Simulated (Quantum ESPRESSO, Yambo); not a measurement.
# Excitons of CaF2 (Fluorite): kernels and approximations, part 3 of 4

Aim: the absorption spectrum of CaF2 (Fluorite) with electron-hole interaction, and what each part of the kernel does.

Quantum ESPRESSO 7.5 and Yambo 5.3.0; PBE and many-body steps on it, plane waves. Known limits of the many-body steps: not at the basis limit; coarse k mesh; bindings not settled in the k mesh.

So far. Step 8 (Triplet (no exchange term)): The lowest triplet lies at 8.887 eV; without spin-orbit coupling triplets are dark, so no spectrum is read. Step 9 (Empty states on the mesh, 6×6×6 mesh, 21 bands): On this mesh the gap is 7.332 eV.

## 11. k mesh (6×6×6)

This step: Bethe-Salpeter equation on PBE with a scissors shift, plane waves, norm-conserving pseudopotentials.

The input, bse6.in:

```
optics
bss
bse
em1s
dipoles
rim_cut
RandQpts= 1000000
RandGvec= 1 RL
Chimod= "HARTREE"
BSKmod= "SEX"
BSEmod= "resonant"
BSSmod= "d"
BSENGexx= 20 Ry
BSENGBlk= 4 Ry
% BSEQptR
 1 | 1 |
%
% BSEBands
 7 | 14 |
%
% BEnRange
 0 | 13 | eV
%
% BDmRange
 0.1 | 0.1 | eV
%
BEnSteps= 131
% BLongDir
 1 | 0 | 0 |
%
% BndsRnXs
 2 | 21 |
%
NGsBlkXs= 4 Ry
% LongDrXs
 1 | 1 | 1 |
%
% KfnQP_E
 2.987 | 1.0 | 1.0 |
%
WRbsWF
FFTGvecs= 32 Ry
```

On the command line:

```console
$ OMP_NUM_THREADS=1 mpirun -n 4 yambo -F bse6.in -J bse6 -C bse6 > bse6.log
```

Output:

```text
 Yambo, version 5.3.0

 [02] CORE Variables Setup
 =========================

  [... cell, symmetries and grids as in the set-up ...]

  [02.05] Energies & Occupations
  ==============================

  [X] === General ===
  [X] Electronic Temperature                        :  0.000000  0.000000 [eV K]
  [X] Bosonic    Temperature                        :  0.000000  0.000000 [eV K]
  [X] Finite Temperature mode                       : no
  [X] El. density                                   :  0.58914E+24 [cm-3]
  [X] Fermi Level                                   :  3.395697 [eV]

  [X] === Gaps and Widths ===
  [X] Conduction Band Min                           :  7.332239 [eV]
  [X] Valence Band Max                              :  0.000000 [eV]
  [X] Filled Bands                                  :  12
  [X] Empty Bands                                   :  13  21
  [X] Direct Gap                                    :  7.584992 [eV]
  [X] Direct Gap localized at k                     :  1
  [X] Indirect Gap                                  :  7.332239 [eV]
  [X] Indirect Gap between kpts                     :  13   1
  [X] Last valence band width                       :  0.829786 [eV]
  [X] 1st conduction band width                     :  2.070348 [eV]

 [03] Transferred momenta grid and indexing
 ==========================================

 [BZ sampling] Q-grid is User defined and/or read from the database

 IBZ Q-points                                      :  16
 BZ  Q-points                                      :  216

 K/Q-points units:
 rlu = crystal or reduced units; cc = cartesian coordinates; iku = interal k-units

 Q [ 1]         [rlu]:  0.000000  0.000000  0.000000
 Q [ 2]         [rlu]:  0.65164E-17  0.65164E-17  0.16667
[...]
Global Gauge                                     : length
  X matrix size                                    :   51
  X band range                                     :   2  21
  X e/h energy range                               : -1.000000 -1.000000 [eV]
  X Time ordering                                  : T
  X Hxc Kernel                                     : HARTREE
  X Drude frequency                                :  0.000000  0.000000
  X poles                                          :  100.0000 [o/o]
  RL vectors in the sum                            :   893
  [r,Vnl] included                                 : yes
  Field direction                                  :  0.577350E-5  0.577350E-5  0.577350E-5
  BZ energy Double Grid                            : no
  BZ energy DbGd points                            : 0
  BZ Q point size factor                           : -1.000000
  X Optical Averaged directions                    : none

 [08] Bethe Salpeter Equation driver
 ===================================

  [08.01] Bethe Salpeter Equation @q1
  ===================================

   [08.01.01] Transition pre-analysis @q1
   ======================================

   [08.01.02] Transition Groups build-up @q1
   =========================================

   [BSK] Transition groups (total):   32
   [BSK] Size (resonant):  2592
   [BSK]         (total):  2592
   [BSK] N. of matrices :  1

   [08.01.03] Loading Dipoles @q1
   ==============================

   [08.01.04] Independent Particles properties @q1
   ===============================================

   ==========================================================

   [BSE] Exchange components :   459
   [BSE] Correlation components :    51   331

    [08.01.05.01] Screened interaction header I/O
    =============================================

    [08.01.05.02] Main kernel loop
    ==============================

    [08.01.05.03] Wave-Function Phases
    ==================================

    [BSE] WF phases found       :  30.22461 [o/o]

   [08.01.06] BSE solver(s) @q1
   ============================

   [08.01.07] Diago Solver @q1
   ===========================

 [11] Game Over & Game summary
```

On 4 MPI ranks of Arm Neoverse V1, shared host.

Numbers from this step:

```
transitions in the window                                      : 2592
direct gap of the transition levels                            : 10.57 eV
lowest state                                                   : 9.129 eV
first strong exciton (over a fiftieth of the strongest listed) : 9.363 eV
binding of the lowest state below the direct gap               : 1.443 eV
Coulomb term of one mesh cell                                  : 0.9946 eV
```

The binding is 1.5 times the screened Coulomb term of one mesh cell (0.99 eV), so it is not shown settled.

The lowest state lies at 9.129 eV, 1.443 eV under the direct gap.

The ε₂ has structure finer than the step of the table below, so its rows give means over 0.5 eV, whole bins alone (the curve runs from 0 to 13 eV). Peaks (eV: height): BSE 9.40: 2.62, 10.10: 3.61, 11.20: 1.85; no electron-hole interaction 11.40: 1.37, 12.90: 3.38.

Field along x; broadening 0.1 eV; transition window only. Limits: finite bands, cutoff and mesh; exciton not shown settled in the k mesh. ε₂ against photon energy; means over each step:

```csv
photon energy (eV),BSE,no electron-hole interaction
0.5,0.00146,9.5e-4
1.0,0.00162,0.00103
1.5,0.00181,0.00112
2.0,0.00204,0.00123
2.5,0.00231,0.00135
3.0,0.00264,0.00149
3.5,0.00304,0.00166
4.0,0.00355,0.00186
4.5,0.00420,0.00209
5.0,0.00505,0.00237
5.5,0.00620,0.00272
6.0,0.00781,0.00315
6.5,0.0102,0.00369
7.0,0.0139,0.00439
7.5,0.0203,0.00531
8.0,0.0333,0.00659
8.5,0.0702,0.00843
9.0,0.430,0.0113
9.5,1.37,0.0163
10.0,2.04,0.0290
10.5,1.16,0.119
11.0,1.66,0.214
11.5,1.06,0.817
12.0,0.492,0.566
12.5,0.274,1.31
```

The window of bands is narrower than in the first exciton run, so this row is not like for like with it.

The program warns that the window of bands cuts a degenerate level, which breaks the symmetry of states and spectrum.

## 12. Triplet (no exchange term)

bse7.in, as its differences from bse6.in of step 11:

```diff
@@ -12,3 +12,3 @@
 BSSmod= "d"
-BSENGexx= 20 Ry
+BSENGexx= 1 RL
 BSENGBlk= 4 Ry
```

On the command line:

```console
$ OMP_NUM_THREADS=1 mpirun -n 4 yambo -F bse7.in -J bse7,bse6_W -C bse7 > bse7.log
```

Output:

```text
 Yambo, version 5.3.0

 [02] CORE Variables Setup
 =========================

  [... cell, symmetries and grids as in the set-up ...]

  [02.05] Energies & Occupations
  ==============================

  [X] === General ===
  [X] Electronic Temperature                        :  0.000000  0.000000 [eV K]
  [X] Bosonic    Temperature                        :  0.000000  0.000000 [eV K]
  [X] Finite Temperature mode                       : no
  [X] El. density                                   :  0.58914E+24 [cm-3]
[...]
[06] Dipoles
 ============

  [06.01] Setup: observables and procedures
  =========================================

  [WARNING] [r,Vnl^pseudo] included in position and velocity dipoles.

  [WARNING] In case H contains other non local terms, these are neglected

 [07] Static Dielectric Matrix
 =============================

    [08.01.05.02] Main kernel loop
    ==============================

    [08.01.05.03] Wave-Function Phases
    ==================================

    [BSE] WF phases found       :  30.22461 [o/o]

   [08.01.06] BSE solver(s) @q1
   ============================

   [08.01.07] Diago Solver @q1
   ===========================

 [11] Game Over & Game summary
```

The lowest triplet lies at 9.035 eV; without spin-orbit coupling triplets are dark, so no spectrum is read.

The program warns that the window of bands cuts a degenerate level, which breaks the symmetry of states and spectrum.

## 13. Empty states on the mesh, 8×8×8 mesh, 21 bands

This step: Quantum ESPRESSO 7.5; DFT, PBE, plane waves, norm-conserving pseudopotentials.

The input, pw.in:

```
&control
  calculation = 'nscf'
  prefix = 'x'
  outdir = 'o'
  pseudo_dir = 'pseudo'
/
&system
  ibrav = 0
  nat = 3
  ntyp = 2
  ecutwfc = 72.0
  nbnd = 21
  force_symmorphic = .true.
/
&electrons
  conv_thr = 1e-9
  electron_maxstep = 80
  diago_full_acc = .true.
  diago_thr_init = 5e-6
/
ATOMIC_SPECIES
  Ca 40.078 Ca.upf
  F 18.998 F.upf
CELL_PARAMETERS angstrom
  0.0000000000 2.7310000000 2.7310000000
  2.7310000000 0.0000000000 2.7310000000
  2.7310000000 2.7310000000 -0.0000000000
ATOMIC_POSITIONS crystal
  Ca 0.0000000000 0.0000000000 0.0000000000
  F 0.2500000000 0.2500000000 0.2500000000
  F 0.7500000000 0.7500000000 0.7500000000
K_POINTS automatic
  8 8 8 0 0 0
```

On the command line:

```console
$ OMP_NUM_THREADS=1 mpirun -n 4 pw.x -nk 4 -in pw.in > pw.out
```

Output:

```text
[banner, memory and clock lines left out]
Program PWSCF v.7.5 starts

     Atomic positions and unit cell read from directory:
     o/x.save/

     Message from routine setup:
     using ibrav=0 with symmetry is DISCOURAGED, use correct ibrav instead

     G-vector sticks info

     bravais-lattice index     =            0
     lattice parameter (alat)  =       7.2985  a.u.
     unit-cell volume          =     274.9107 (a.u.)^3
     number of atoms/cell      =            3
     number of atomic types    =            2
     number of electrons       =        24.00
[...]
-32.6307 -16.5007 -15.7286 -13.5725 -13.5725 -13.4965   1.3745   1.3745
     1.4307   2.9640   3.0719   3.0719  11.1252  12.6177  12.6177  14.4796
    14.5877  14.5877  19.6734  20.7131  20.7131

          k = 0.1768 0.1768-0.1768 (  2842 PWs)   bands (ev):

   -32.6190 -16.5706 -15.8566 -13.5872 -13.5872 -13.3209   1.5575   1.5575
     1.7289   2.5891   2.8913   2.8913  12.0244  12.6939  12.6939  14.2475
    14.4930  14.4930  18.3987  21.5971  21.5971

          k = 0.2652 0.2652-0.2652 (  2839 PWs)   bands (ev):

     [... further k-points ...]

     highest occupied, lowest unoccupied level (ev):     3.3957   10.7279

     XML data file, pseudopotentials, collected wavefunctions
```

Run time: 3.7 s. Hardware: 4 MPI ranks; peak memory 0.21 GiB.

This step gave:

```
gap                                                           : 7.332 eV
k of the valence top                                          : 0, -0.5, -0.5
k of the conduction bottom                                    : 0, 0, 0
least direct gap                                              : 7.585 eV
k points computed                                             : 29
lowest point of the top converged band, above the valence top : 15.73 eV
```

On this mesh the gap is 7.332 eV.

## 14. Conversion and set-up

This step: Yambo 5.3.0; conversion and set-up on PBE, plane waves, norm-conserving pseudopotentials.

On the command line:

```console
$ (cd o/x.save; p2y > p2y.log; mv SAVE ../..); yambo > setup.log
```

Output:

```text
 Yambo, version 5.3.0

 [02] CORE Variables Setup
 =========================

  [02.01] Unit cells
  ==================

  Cell kind             :  FCC
  Atoms in the cell     :  Ca  F
  number of Ca atoms    :  1
  number of F  atoms    :  2

  List of atomic masses
  Mass of Ca    :  40.07800
  Mass of F     :  18.99800

  List of atomic coordinates    : [cc]
  Ca1       :  0.000000  0.000000  0.000000  order 1
  F1       :  2.580421  2.580421  2.580421  order 2
  F2       :  7.741263  7.741263  7.741263  order 3

  Alat factors          :  5.160842  5.160842  5.160842 [a.u.]
[...]
Q [ 1]         [rlu]:  0.000000  0.000000  0.000000
 Q [ 2]         [rlu]:  0.22866E-17  0.22866E-17  0.12500
 Q [ 3]         [rlu]:  0.45732E-17  0.45732E-17  0.25000
[...]
Q [ 8]         [rlu]:  0.45732E-17  0.12500      0.37500
 Q [ 9]         [rlu]: -0.10493E-16  0.12500      0.50000
 Q [10]         [rlu]: -0.91463E-17  0.12500     -0.37500
     [... 17 further rows ...]
 Q [28]         [rlu]:  0.125000 -0.500000 -0.375000
 Q [29]         [rlu]:  0.250000 -0.500000 -0.250000

  [03.01] X indexes
  =================

   [03.01.01] Sigma indexes
   ========================

 [06] Game Over & Game summary
```

Hardware: 1 MPI rank.

## 15. k mesh (8×8×8)

This step: Bethe-Salpeter equation on PBE with a scissors shift, plane waves, norm-conserving pseudopotentials.

bse9.in, as its differences from bse7.in of step 12:

```diff
@@ -12,3 +12,3 @@
 BSSmod= "d"
-BSENGexx= 1 RL
+BSENGexx= 20 Ry
 BSENGBlk= 4 Ry
@@ -18,3 +18,3 @@
 % BSEBands
- 7 | 14 |
+ 7 | 13 |
 %
```

On the command line:

```console
$ OMP_NUM_THREADS=1 mpirun -n 4 yambo -F bse9.in -J bse9 -C bse9 > bse9.log
```

Output:

```text
 Yambo, version 5.3.0

 [02] CORE Variables Setup
 =========================

  [... cell, symmetries and grids as in the set-up ...]

  [02.05] Energies & Occupations
  ==============================

  [X] === General ===
  [X] Electronic Temperature                        :  0.000000  0.000000 [eV K]
  [X] Bosonic    Temperature                        :  0.000000  0.000000 [eV K]
  [X] Finite Temperature mode                       : no
  [X] El. density                                   :  0.58914E+24 [cm-3]
[...]
[08.01.04] Independent Particles properties @q1
   ===============================================

   ==========================================================

   [BSE] Exchange components :   459
   [BSE] Correlation components :    51   331

    [08.01.05.01] Screened interaction header I/O
    =============================================

    [08.01.05.02] Main kernel loop
    ==============================

    [08.01.05.03] Wave-Function Phases
    ==================================

    [BSE] WF phases found       :  38.88547 [o/o]

   [08.01.06] BSE solver(s) @q1
   ============================

   [08.01.07] Diago Solver @q1
   ===========================

 [11] Game Over & Game summary
```

Hardware: 4 MPI ranks.

This step gave:

| Quantity | Value |
| --- | --- |
| transitions in the window | 3072 |
| direct gap of the transition levels | 10.57 eV |
| lowest state | 9.250 eV |
| first strong exciton (over a fiftieth of the strongest listed) | 9.395 eV |
| binding of the lowest state below the direct gap | 1.322 eV |
| Coulomb term of one mesh cell | 0.7454 eV |

The binding is 1.8 times the screened Coulomb term of one mesh cell (0.75 eV), so it is not shown settled.

The lowest state lies at 9.250 eV, 1.322 eV under the direct gap.

The ε₂ has structure finer than the step of the table below, so its rows give means over 0.5 eV, whole bins alone (the curve runs from 0 to 13 eV). Peaks (eV: height): BSE 9.40: 2.95, 10.20: 2.29, 10.80: 1.44; no electron-hole interaction 11.10: 0.762, 11.80: 0.958, 12.70: 1.21.

Field along x; broadening 0.1 eV; transition window only. Limits: finite bands, cutoff and mesh; exciton not shown settled in the k mesh. The ε₂ by photon energy; means over each step:

```csv
photon energy (eV),BSE,no electron-hole interaction
0.5,9.1e-4,5.9e-4
1.0,0.00102,6.5e-4
1.5,0.00114,7.1e-4
2.0,0.00128,7.7e-4
2.5,0.00146,8.5e-4
3.0,0.00167,9.5e-4
3.5,0.00194,0.00106
4.0,0.00227,0.00119
4.5,0.00271,0.00134
5.0,0.00328,0.00153
5.5,0.00405,0.00176
6.0,0.00516,0.00206
6.5,0.00681,0.00243
7.0,0.00944,0.00292
7.5,0.0141,0.00357
8.0,0.0240,0.00450
8.5,0.0531,0.00587
9.0,0.325,0.00808
9.5,1.35,0.0121
10.0,0.972,0.0223
10.5,0.934,0.0844
11.0,0.698,0.432
11.5,0.384,0.436
12.0,0.365,0.735
12.5,0.127,0.795
```

The window of bands is narrower than in the first exciton run, so this row is not like for like with it.

The program warns that the window of bands cuts a degenerate level, which breaks the symmetry of states and spectrum.

## 16. Triplet (no exchange term)

bse10.in, as its differences from bse9.in of step 15:

```diff
@@ -12,3 +12,3 @@
 BSSmod= "d"
-BSENGexx= 20 Ry
+BSENGexx= 1 RL
 BSENGBlk= 4 Ry
```

On the command line:

```console
$ OMP_NUM_THREADS=1 mpirun -n 4 yambo -F bse10.in -J bse10,bse9_W -C bse10 > bse10.log
```

Output:

```text
 Yambo, version 5.3.0

 [02] CORE Variables Setup
 =========================

  [... cell, symmetries and grids as in the set-up ...]

  [02.05] Energies & Occupations
  ==============================

  [X] === General ===
  [X] Electronic Temperature                        :  0.000000  0.000000 [eV K]
  [X] Bosonic    Temperature                        :  0.000000  0.000000 [eV K]
  [X] Finite Temperature mode                       : no
  [X] El. density                                   :  0.58914E+24 [cm-3]
[...]
[06] Dipoles
 ============

  [06.01] Setup: observables and procedures
  =========================================

  [WARNING] [r,Vnl^pseudo] included in position and velocity dipoles.

  [WARNING] In case H contains other non local terms, these are neglected

 [07] Static Dielectric Matrix
 =============================

    [08.01.05.02] Main kernel loop
    ==============================

    [08.01.05.03] Wave-Function Phases
    ==================================

    [BSE] WF phases found       :  38.88547 [o/o]

   [08.01.06] BSE solver(s) @q1
   ============================

   [08.01.07] Diago Solver @q1
   ===========================

 [11] Game Over & Game summary
```

The lowest triplet lies at 9.163 eV; without spin-orbit coupling triplets are dark, so no spectrum is read.

The program warns that the window of bands cuts a degenerate level, which breaks the symmetry of states and spectrum.

## 17. Empty states on the mesh, 10×10×10 mesh, 21 bands

This step: Quantum ESPRESSO 7.5; DFT, PBE, plane waves, norm-conserving pseudopotentials.

Edit pw.in of step 13 so:

```diff
@@ -32,2 +32,2 @@
 K_POINTS automatic
-  8 8 8 0 0 0
+  10 10 10 0 0 0
```

On the command line:

```console
$ OMP_NUM_THREADS=1 mpirun -n 4 pw.x -nk 4 -in pw.in > pw.out
```

Output:

```text
[banner, memory and clock lines left out]
Program PWSCF v.7.5 starts

     Atomic positions and unit cell read from directory:
     o/x.save/

     Message from routine setup:
     using ibrav=0 with symmetry is DISCOURAGED, use correct ibrav instead

     G-vector sticks info

     bravais-lattice index     =            0
     lattice parameter (alat)  =       7.2985  a.u.
     unit-cell volume          =     274.9107 (a.u.)^3
     number of atoms/cell      =            3
     number of atomic types    =            2
     number of electrons       =        24.00
[...]
-32.6323 -16.4872 -15.7139 -13.5704 -13.5704 -13.5210   1.3499   1.3499
     1.3870   3.0245   3.0967   3.0967  10.9886  12.6066  12.6066  14.5278
    14.6013  14.6013  19.9001  20.5958  20.5958

          k = 0.1414 0.1414-0.1414 (  2809 PWs)   bands (ev):

   -32.6241 -16.5450 -15.7955 -13.5808 -13.5808 -13.3985   1.4744   1.4744
     1.6001   2.7446   2.9726   2.9726  11.6427  12.6608  12.6608  14.3250
    14.5344  14.5344  18.9083  21.1938  21.1938

          k = 0.2121 0.2121-0.2121 (  2839 PWs)   bands (ev):

     [... further k-points ...]

     highest occupied, lowest unoccupied level (ev):     3.3957   10.7279

     XML data file, pseudopotentials, collected wavefunctions
```

Elapsed: 5.2 s, on 4 MPI ranks; peak memory 0.21 GiB.

Numbers from this step:

```
gap                                                           : 7.332 eV
k of the valence top                                          : 0, -0.5, -0.5
k of the conduction bottom                                    : 0, 0, 0
least direct gap                                              : 7.585 eV
k points computed                                             : 47
lowest point of the top converged band, above the valence top : 16.29 eV
```

On this mesh the gap is 7.332 eV.

## 18. Conversion and set-up

This step: Yambo 5.3.0; conversion and set-up on PBE, plane waves, norm-conserving pseudopotentials.

On the command line:

```console
$ (cd o/x.save; p2y > p2y.log; mv SAVE ../..); yambo > setup.log
```

Output:

```text
 Yambo, version 5.3.0

 [02] CORE Variables Setup
 =========================

  [02.01] Unit cells
  ==================

  Cell kind             :  FCC
  Atoms in the cell     :  Ca  F
  number of Ca atoms    :  1
  number of F  atoms    :  2

  List of atomic masses
  Mass of Ca    :  40.07800
  Mass of F     :  18.99800

  List of atomic coordinates    : [cc]
  Ca1       :  0.000000  0.000000  0.000000  order 1
  F1       :  2.580421  2.580421  2.580421  order 2
  F2       :  7.741263  7.741263  7.741263  order 3

  Alat factors          :  5.160842  5.160842  5.160842 [a.u.]
[...]
Q [ 1]         [rlu]:  0.000000  0.000000  0.000000
 Q [ 2]         [rlu]: -0.51583E-17  0.17805E-17  0.10000
 Q [ 3]         [rlu]: -0.15275E-16 -0.13968E-17  0.20000
[...]
Q [ 8]         [rlu]: -0.76373E-17  0.10000      0.20000
 Q [ 9]         [rlu]: -0.13968E-17  0.10000      0.30000
 Q [10]         [rlu]: -0.32573E-16  0.10000      0.40000
     [... 35 further rows ...]
 Q [46]         [rlu]:  0.200000  0.400000 -0.300000
 Q [47]         [rlu]:  0.200000 -0.500000 -0.300000

  [03.01] X indexes
  =================

   [03.01.01] Sigma indexes
   ========================

 [06] Game Over & Game summary
```

(Continued in part 4 of 4.)

[Paths, hosts, dates, memory and timing lines, banners, echoed tables and standing remarks are left out of the program output.]

[Logs are printed without paths, hosts, clocks, repeated set-up lines and the standing remarks that a program may print on its own settings, such as how far it seeks lower states.]

[Runs of the session that timed out or met a known fault of the program may be left out.]

[Hosts, paths, dates, database ids (printed as entryN), source tags and the programs' standing remarks are cut or masked in the printed files.]
